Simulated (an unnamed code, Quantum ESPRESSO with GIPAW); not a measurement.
# How far relaxation moves the shieldings of YSF

Shieldings are sensitive to bond lengths. How much do they change when the atoms of YSF are relaxed?

The geometry is computed with Quantum ESPRESSO with GIPAW 8.0dev (patched build); DFT, PBEsol, plane-wave PAW (pslibrary 1.0.0 recipes), relaxation.

**1. The starting structure**

It takes space group P4/nmm (No. 129, tetragonal). Conventional cell: a = 3.773 Å, b = 3.773 Å, c = 6.827 Å, α = 90.00°, β = 90.00°, γ = 90.00°. Y has 4 F at 2.44 Å and 5 S at 2.81 to 2.86 Å nearest. S has 5 Y at 2.81 to 2.86 Å nearest. Nearest to F lie 4 Y at 2.44 Å. Farther neighbours and most contacts between anions are not listed.

**2. Relaxation**

The free atoms are relaxed at fixed cell.

Input file relax.in:

```
&control
  calculation = 'relax'
  prefix = 'x'
  outdir = './tmp/'
  pseudo_dir = './'
  nstep = 50
  forc_conv_thr = 6.0d-04
  etot_conv_thr = 1.0d-05
/
&system
  ibrav = 0
  nat = 6
  ntyp = 3
  ecutwfc = 50
  ecutrho = 330
  nbnd = 24
/
&electrons
  conv_thr = 1.0d-08
  mixing_beta = 0.7
  electron_maxstep = 100
/
&ions
/
ATOMIC_SPECIES
  Y 88.906 Y.pbesol-spn-kjpaw_psl.1.0.0-gipaw.UPF
  S 32.060 S.pbesol-n-kjpaw_psl.1.0.0-gipaw.UPF
  F 18.998 F.pbesol-n-kjpaw_psl.1.0.0-gipaw.UPF
CELL_PARAMETERS angstrom
  3.77298504 0.00000000 0.00000000
  0.00000000 3.77298504 0.00000000
  0.00000000 0.00000000 6.82666712
ATOMIC_POSITIONS crystal
  Y 0.50000000 0.00000000 0.77277198
  Y 0.00000000 0.50000000 0.22722802
  S 0.50000000 0.00000000 0.35443281
  S 0.00000000 0.50000000 0.64556719
  F 0.50000000 0.50000000 0.00000000
  F 0.00000000 0.00000000 0.00000000
K_POINTS automatic
  8 8 5 0 0 0
```

The run is started by

```bash
> mpirun -np 4 pw.x -nk 4 -in relax.in > relax.out
```

The program printed:

```text
using ibrav=0 with symmetry is DISCOURAGED, use correct ibrav instead

     bravais-lattice index     =            0
     lattice parameter (alat)  =       7.1299  a.u.
     unit-cell volume          =     655.8062 (a.u.)^3
     number of atoms/cell      =            6
     number of atomic types    =            3
     number of electrons       =        48.00
     number of Kohn-Sham states=           24
     kinetic-energy cutoff     =      50.0000  Ry
     charge density cutoff     =     330.0000  Ry
     scf convergence threshold =      1.0E-08
     mixing beta               =       0.7000
     number of iterations used =            8  plain     mixing
     energy convergence thresh.=      1.0E-05
     force convergence thresh. =      6.0E-04
     Exchange-correlation= SLA-PW-PSX-PSC
                           (   1   4  10   8   0   0   0)
     nstep                     =           50

     celldm(1)=   7.129908  celldm(2)=   0.000000  celldm(3)=   0.000000
     celldm(4)=   0.000000  celldm(5)=   0.000000  celldm(6)=   0.000000

     crystal axes: (cart. coord. in units of alat)
               a(1) = (   1.000000   0.000000   0.000000 )
               a(2) = (   0.000000   1.000000   0.000000 )
               a(3) = (   0.000000   0.000000   1.809354 )

     reciprocal axes: (cart. coord. in units 2 pi/alat)
               b(1) = (  1.000000  0.000000  0.000000 )
               b(2) = (  0.000000  1.000000  0.000000 )
               b(3) = (  0.000000  0.000000  0.552683 )

     PseudoPot. # 1 for Y  read from file:
     ./Y.pbesol-spn-kjpaw_psl.1.0.0-gipaw.UPF

     PseudoPot. # 2 for S  read from file:
     ./S.pbesol-n-kjpaw_psl.1.0.0-gipaw.UPF

     PseudoPot. # 3 for F  read from file:
     ./F.pbesol-n-kjpaw_psl.1.0.0-gipaw.UPF

     atomic species   valence    mass     pseudopotential
     Y                11.00    88.90600     Y ( 1.00)
     S                 6.00    32.06000     S ( 1.00)
     F                 7.00    18.99800     F ( 1.00)

     16 Sym. Ops., with inversion, found ( 8 have fractional translation)

   Cartesian axes

     site n.     atom                  positions (alat units)
         1        Y      tau(   1) = (   0.5000000   0.0000000   1.3982184  )
         2        Y      tau(   2) = (   0.0000000   0.5000000   0.4111360  )
         3        S      tau(   3) = (   0.5000000   0.0000000   0.6412946  )
         4        S      tau(   4) = (   0.0000000   0.5000000   1.1680598  )
         5        F      tau(   5) = (   0.5000000   0.5000000   0.0000000  )
         6        F      tau(   6) = (   0.0000000   0.0000000   0.0000000  )

     number of k points=    45
                       cart. coord. in units 2pi/alat
        k(    1) = (   0.0000000   0.0000000   0.0000000), wk =   0.0062500
        k(    2) = (   0.0000000   0.0000000   0.1105367), wk =   0.0125000
        k(    3) = (   0.0000000   0.0000000   0.2210733), wk =   0.0125000
        k(    4) = (   0.0000000   0.1250000   0.0000000), wk =   0.0250000
        k(    5) = (   0.0000000   0.1250000   0.1105367), wk =   0.0500000
        k(    6) = (   0.0000000   0.1250000   0.2210733), wk =   0.0500000
        k(    7) = (   0.0000000   0.2500000   0.0000000), wk =   0.0250000
        k(    8) = (   0.0000000   0.2500000   0.1105367), wk =   0.0500000
        k(    9) = (   0.0000000   0.2500000   0.2210733), wk =   0.0500000
        k(   10) = (   0.0000000   0.3750000   0.0000000), wk =   0.0250000
[...]
k(   41) = (   0.3750000  -0.5000000   0.1105367), wk =   0.0500000
        k(   42) = (   0.3750000  -0.5000000   0.2210733), wk =   0.0500000
        k(   43) = (  -0.5000000  -0.5000000   0.0000000), wk =   0.0062500
        k(   44) = (  -0.5000000  -0.5000000   0.1105367), wk =   0.0125000
        k(   45) = (  -0.5000000  -0.5000000   0.2210733), wk =   0.0125000

     Dense  grid:    66467 G-vectors     FFT dimensions: (  48,  48,  75)

     Smooth grid:    31255 G-vectors     FFT dimensions: (  36,  36,  60)

     Check: negative core charge=   -0.000002

     Initial potential from superposition of free atoms

     starting charge      47.9924, renormalised to      48.0000
     Starting wfcs are   42 randomized atomic wfcs

     Self-consistent Calculation

     iteration #  1     ecut=    50.00 Ry     beta= 0.70
     Davidson diagonalization with overlap
     ethr =  1.00E-02,  avg # of iterations =  1.0

     Threshold (ethr) on eigenvalues was too large:
     Diagonalizing with lowered threshold

     Davidson diagonalization with overlap
     ethr =  9.61E-04,  avg # of iterations =  1.2

     total energy              =    -805.56564328 Ry
     estimated scf accuracy    <       0.44343199 Ry

     iteration #  2     ecut=    50.00 Ry     beta= 0.70
     Davidson diagonalization with overlap
     ethr =  9.24E-04,  avg # of iterations =  4.4

     total energy              =    -805.68830259 Ry
     estimated scf accuracy    <       0.38048082 Ry

     iteration #  3     ecut=    50.00 Ry     beta= 0.70
     Davidson diagonalization with overlap
     ethr =  7.93E-04,  avg # of iterations =  2.5

     total energy              =    -805.75500048 Ry
     estimated scf accuracy    <       0.01142055 Ry

     iteration #  4     ecut=    50.00 Ry     beta= 0.70
[...]
Diagonalizing with lowered threshold

[...]
End of self-consistent calculation
     [one-electron energies left out]

!    total energy              =    -805.76359956 Ry
     total all-electron energy =    -15527.256037 Ry
[...]
The total energy is the sum of the following terms:
     one-electron contribution =     -74.11070005 Ry
     hartree contribution      =      65.53649716 Ry
     xc contribution           =     -64.86173239 Ry
     ewald contribution        =    -226.94979936 Ry
     one-center paw contrib.   =    -505.37786493 Ry

     convergence has been achieved in   7 iterations

     Forces acting on atoms (cartesian axes, Ry/au):

[...]
Total force =     0.002244     Total SCF correction =     0.000029
     Energy error            =      3.4E-05 Ry
     Gradient error          =      1.6E-03 Ry/Bohr

     number of scf cycles    =   4
     number of bfgs steps    =   3

     energy             old  =    -805.7635654081 Ry
     energy             new  =    -805.7635995626 Ry

     CASE: energy            _new < energy            _old

     new trust radius        =       0.0089829969 bohr
     new conv_thr            =       0.0000000003 Ry

ATOMIC_POSITIONS (crystal)
[...]
XML data file
     NEW-OLD atomic charge density approx. for the potential

     Check: negative core charge=   -0.000002

     Self-consistent Calculation

[...]
Threshold (ethr) on eigenvalues was too large:
     Diagonalizing with lowered threshold

[...]
total energy              =    -805.76361375 Ry
[...]
total energy              =    -805.76361376 Ry
[...]
iteration #  7     ecut=    50.00 Ry     beta= 0.70
[...]
End of self-consistent calculation
     [one-electron energies left out]

!    total energy              =    -805.76361376 Ry
     total all-electron energy =    -15527.256051 Ry
     estimated scf accuracy    <          2.0E-11 Ry

     The total energy is the sum of the following terms:
     one-electron contribution =     -73.93974856 Ry
     hartree contribution      =      65.45117338 Ry
     xc contribution           =     -64.86144929 Ry
     ewald contribution        =    -227.03584676 Ry
     one-center paw contrib.   =    -505.37774253 Ry

     convergence has been achieved in   7 iterations

     Forces acting on atoms (cartesian axes, Ry/au):

[...]
Total force =     0.000423     Total SCF correction =     0.000003
     Energy error            =      1.4E-05 Ry
     Gradient error          =      3.0E-04 Ry/Bohr

     number of scf cycles    =   5
     number of bfgs steps    =   4

     energy             old  =    -805.7635995626 Ry
     energy             new  =    -805.7636137581 Ry

     CASE: energy            _new < energy            _old

     new trust radius        =       0.0002928294 bohr
     new conv_thr            =            1.0E-10 Ry

ATOMIC_POSITIONS (crystal)
[...]
XML data file
     NEW-OLD atomic charge density approx. for the potential

     Check: negative core charge=   -0.000002

     Self-consistent Calculation

     iteration #  1     ecut=    50.00 Ry     beta= 0.70
     Davidson diagonalization with overlap
     ethr =  1.00E-06,  avg # of iterations =  2.0

     Threshold (ethr) on eigenvalues was too large:
     Diagonalizing with lowered threshold

     Davidson diagonalization with overlap
     ethr =  5.20E-11,  avg # of iterations =  4.4

     total energy              =    -805.76361391 Ry
     estimated scf accuracy    <          5.1E-09 Ry

     iteration #  2     ecut=    50.00 Ry     beta= 0.70
     Davidson diagonalization with overlap
     ethr =  1.07E-11,  avg # of iterations =  4.0

     total energy              =    -805.76361391 Ry
     estimated scf accuracy    <          4.0E-09 Ry

     iteration #  3     ecut=    50.00 Ry     beta= 0.70
     Davidson diagonalization with overlap
     ethr =  8.23E-12,  avg # of iterations =  2.9

     total energy              =    -805.76361391 Ry
     estimated scf accuracy    <          2.3E-10 Ry

     iteration #  4     ecut=    50.00 Ry     beta= 0.70
     Davidson diagonalization with overlap
     ethr =  4.78E-13,  avg # of iterations =  3.6

     End of self-consistent calculation
     [one-electron energies left out]

!    total energy              =    -805.76361391 Ry
     total all-electron energy =    -15527.256051 Ry
     estimated scf accuracy    <          3.7E-11 Ry

     The total energy is the sum of the following terms:
     one-electron contribution =     -73.92629980 Ry
     hartree contribution      =      65.44479594 Ry
     xc contribution           =     -64.86143359 Ry
     ewald contribution        =    -227.04292612 Ry
     one-center paw contrib.   =    -505.37775034 Ry

     convergence has been achieved in   4 iterations

     Forces acting on atoms (cartesian axes, Ry/au):

[...]
atom    2 type  1   force =     0.00000000    0.00000000    0.00021128
     atom    3 type  2   force =     0.00000000    0.00000000   -0.00000752
     atom    4 type  2   force =     0.00000000    0.00000000    0.00000752
     atom    5 type  3   force =     0.00000000    0.00000000    0.00000000
     atom    6 type  3   force =     0.00000000    0.00000000    0.00000000

     Total force =     0.000299     Total SCF correction =     0.000020
     Energy error            =      1.5E-07 Ry
     Gradient error          =      2.1E-04 Ry/Bohr

     bfgs converged in   6 scf cycles and   5 bfgs steps
     (criteria: energy <  1.0E-05 Ry, force <  6.0E-04 Ry/Bohr)

     End of BFGS Geometry Optimization

     Final energy             =    -805.7636139083 Ry

     File ./tmp/x.bfgs deleted, as requested
Begin final coordinates

ATOMIC_POSITIONS (crystal)
[...]
Y                0.0000000000        0.5000000000        0.2272137348
S                0.5000000000        0.0000000000        0.3564701772
S                0.0000000000        0.5000000000        0.6435298228
F                0.5000000000        0.5000000000        0.0000000000
F                0.0000000000        0.0000000000        0.0000000000
End final coordinates

     XML data file, charge density, pseudopotentials, collected wavefunctions

   JOB DONE.
```

Run time: 2.5 min. Hardware: 4 MPI ranks of Arm Neoverse V1, shared host; peak memory 0.7 GiB; 9.9 min of CPU time.

Relaxation path:

| step | energy less that of the first step (eV) | largest force (eV/Å) |
| --- | --- | --- |
| 1 | 0.0000 | 0.1186 |
| 2 | -0.0005 | 0.0987 |
| 3 | -0.0010 | 0.0750 |
| 4 | -0.0015 | 0.0405 |
| 5 | -0.0017 | 0.0077 |
| 6 | -0.0017 | 0.0054 |

The atoms that moved most (Å):

| atom | dx | dy | dz | length |
| --- | --- | --- | --- | --- |
| S3 | 0.000 | 0.000 | 0.014 | 0.014 |
| S4 | 0.000 | 0.000 | -0.014 | 0.014 |

The relaxed structure:

```
CELL_PARAMETERS angstrom
3.77299 0.00000 0.00000
0.00000 3.77299 0.00000
0.00000 0.00000 6.82667
ATOMIC_POSITIONS crystal
Y 0.50000 0.00000 0.77279
Y 0.00000 0.50000 0.22721
S 0.50000 0.00000 0.35647
S 0.00000 0.50000 0.64353
F 0.50000 0.50000 0.00000
F 0.00000 0.00000 0.00000
```

The relaxation ends 0.3 meV an atom lower, with a largest force of 0.0054 eV/Å.

**3. Shieldings on the relaxed structure**

The current that a uniform magnetic field induces gives the shielding at each nucleus.

pw.x and gipaw.x (a patched development version of Quantum ESPRESSO), PBEsol, 55 Ry, mesh 9×9×5.

Input file nmr.in:

```
&inputgipaw
  job = 'nmr'
  prefix = 'x'
  tmp_dir = './tmp/'
  restart_mode = 'from_scratch'
  verbosity = 'low'
  q_gipaw = 0.01
  spline_ps = .true.
  conv_threshold = 1.0d-11
  use_nmr_macroscopic_shape = .false.
  pawproj(1) = .true.
  pawproj(2) = .true.
  pawproj(3) = .true.
/
```

The run is started by

```bash
> mpirun -np 4 gipaw.x -in nmr.in > nmr.out
```

The program printed:

```text
[banner, memory and clock lines left out]
[a note of our patched build left out]

     Parallelizing q-star over 1 images

     IMPORTANT: XC functional enforced from input :
     Exchange-correlation= PBESOL
                           (   1   4  10   8   0   0   0)
     Any further DFT definition will be discarded
     Please, verify this is what you really want

     Check: negative core charge=   -0.000002
[...]
projs nearly linearly dependent: l=0  n1,n2= 1, 2  s=  0.99281050
[...]
alpha_pv=     83.7815 eV

     spline_ps is .false., expect some extrapolation errors

     q-space interpolation up to    66.00 Rydberg

     GIPAW job: nmr
     NMR macroscopic correction: no
[...]
Computing the magnetic susceptibility     isolve=0    ethr=  0.1000E-10
     Starting from scratch
     k-point #    1 of    45      pool #  1    cpu time:       1.5
[...]
End of magnetic susceptibility calculation

     f-sum rule (1st term):
           -49.7664          0.0000          0.0000
[...]
Atom  5  F   pos: (  0.500000  0.500000  0.000000)  para_lq sigma:        -311.49
[...]
Atom  6  F   pos: (  0.000000  0.000000  0.000000)  para_lq sigma:        -311.49
[...]
Total NMR chemical shifts in ppm: ---------------------------------------
     (adopting the Simpson convention for anisotropy and asymmetry)-----------

     Atom  1  Y   pos: (  0.500000  0.000000  1.398244)  Total sigma:        2299.66
[...]
Y       1    anisotropy:   -265.54    eta:    0.0000
[...]
Atom  2  Y   pos: (  0.000000  0.500000  0.411110)  Total sigma:        2299.66
[...]
Atom  3  S   pos: (  0.500000  0.000000  0.644981)  Total sigma:         294.61
[...]
S       3    anisotropy:   -292.75    eta:    0.0000
[...]
Atom  4  S   pos: (  0.000000  0.500000  1.164374)  Total sigma:         294.61
[...]
Atom  5  F   pos: (  0.500000  0.500000  0.000000)  Total sigma:         211.90
[...]
F       5    anisotropy:     61.20    eta:    0.0000
[...]
Atom  6  F   pos: (  0.000000  0.000000  0.000000)  Total sigma:         211.90
[...]
```

Elapsed: 13 min, on 4 MPI ranks; peak memory 0.41 GiB; 50 min of CPU time.

Before and after:

| site | atom no. | mean bond before (Å) | after (Å) | σ_iso before (ppm) | after (ppm) |
| --- | --- | --- | --- | --- | --- |
| Y | 1 | 2.650 | 2.650 | 2301.6 | 2299.7 |
| S | 3 | 2.816 | 2.816 | 296.4 | 294.6 |
| F | 5 | 2.442 | 2.442 | 211.0 | 211.9 |

**4. Outcome**

| Property | Result |
| --- | --- |
| σ_iso of Y | 2299.7 ppm |
| σ_iso of S | 294.6 ppm |
| σ_iso of F | 211.9 ppm |

In words: The largest change of shielding is -1.9 ppm, on Y. The largest move of an atom is 0.014 Å in the cell's frame. The scalar-relativistic files are used with non-relativistic response operators, which weighs most on the heavy atoms' own shieldings. This build of gipaw.x prints that it is not audited and that its numbers are no references by themselves. The session's other runs are not shown; 1 of its 12 runs failed.

[Banner, clock, file and message-heading lines were taken out of the pw.x and gipaw.x logs.]

[Logs are printed without paths, hosts, clocks, repeated set-up lines and the standing remarks that a program may print on its own settings, such as how far it seeks lower states.]

[Hosts, paths, dates, database ids (printed as entryN), source tags and the programs' standing remarks are cut or masked in the printed files.]
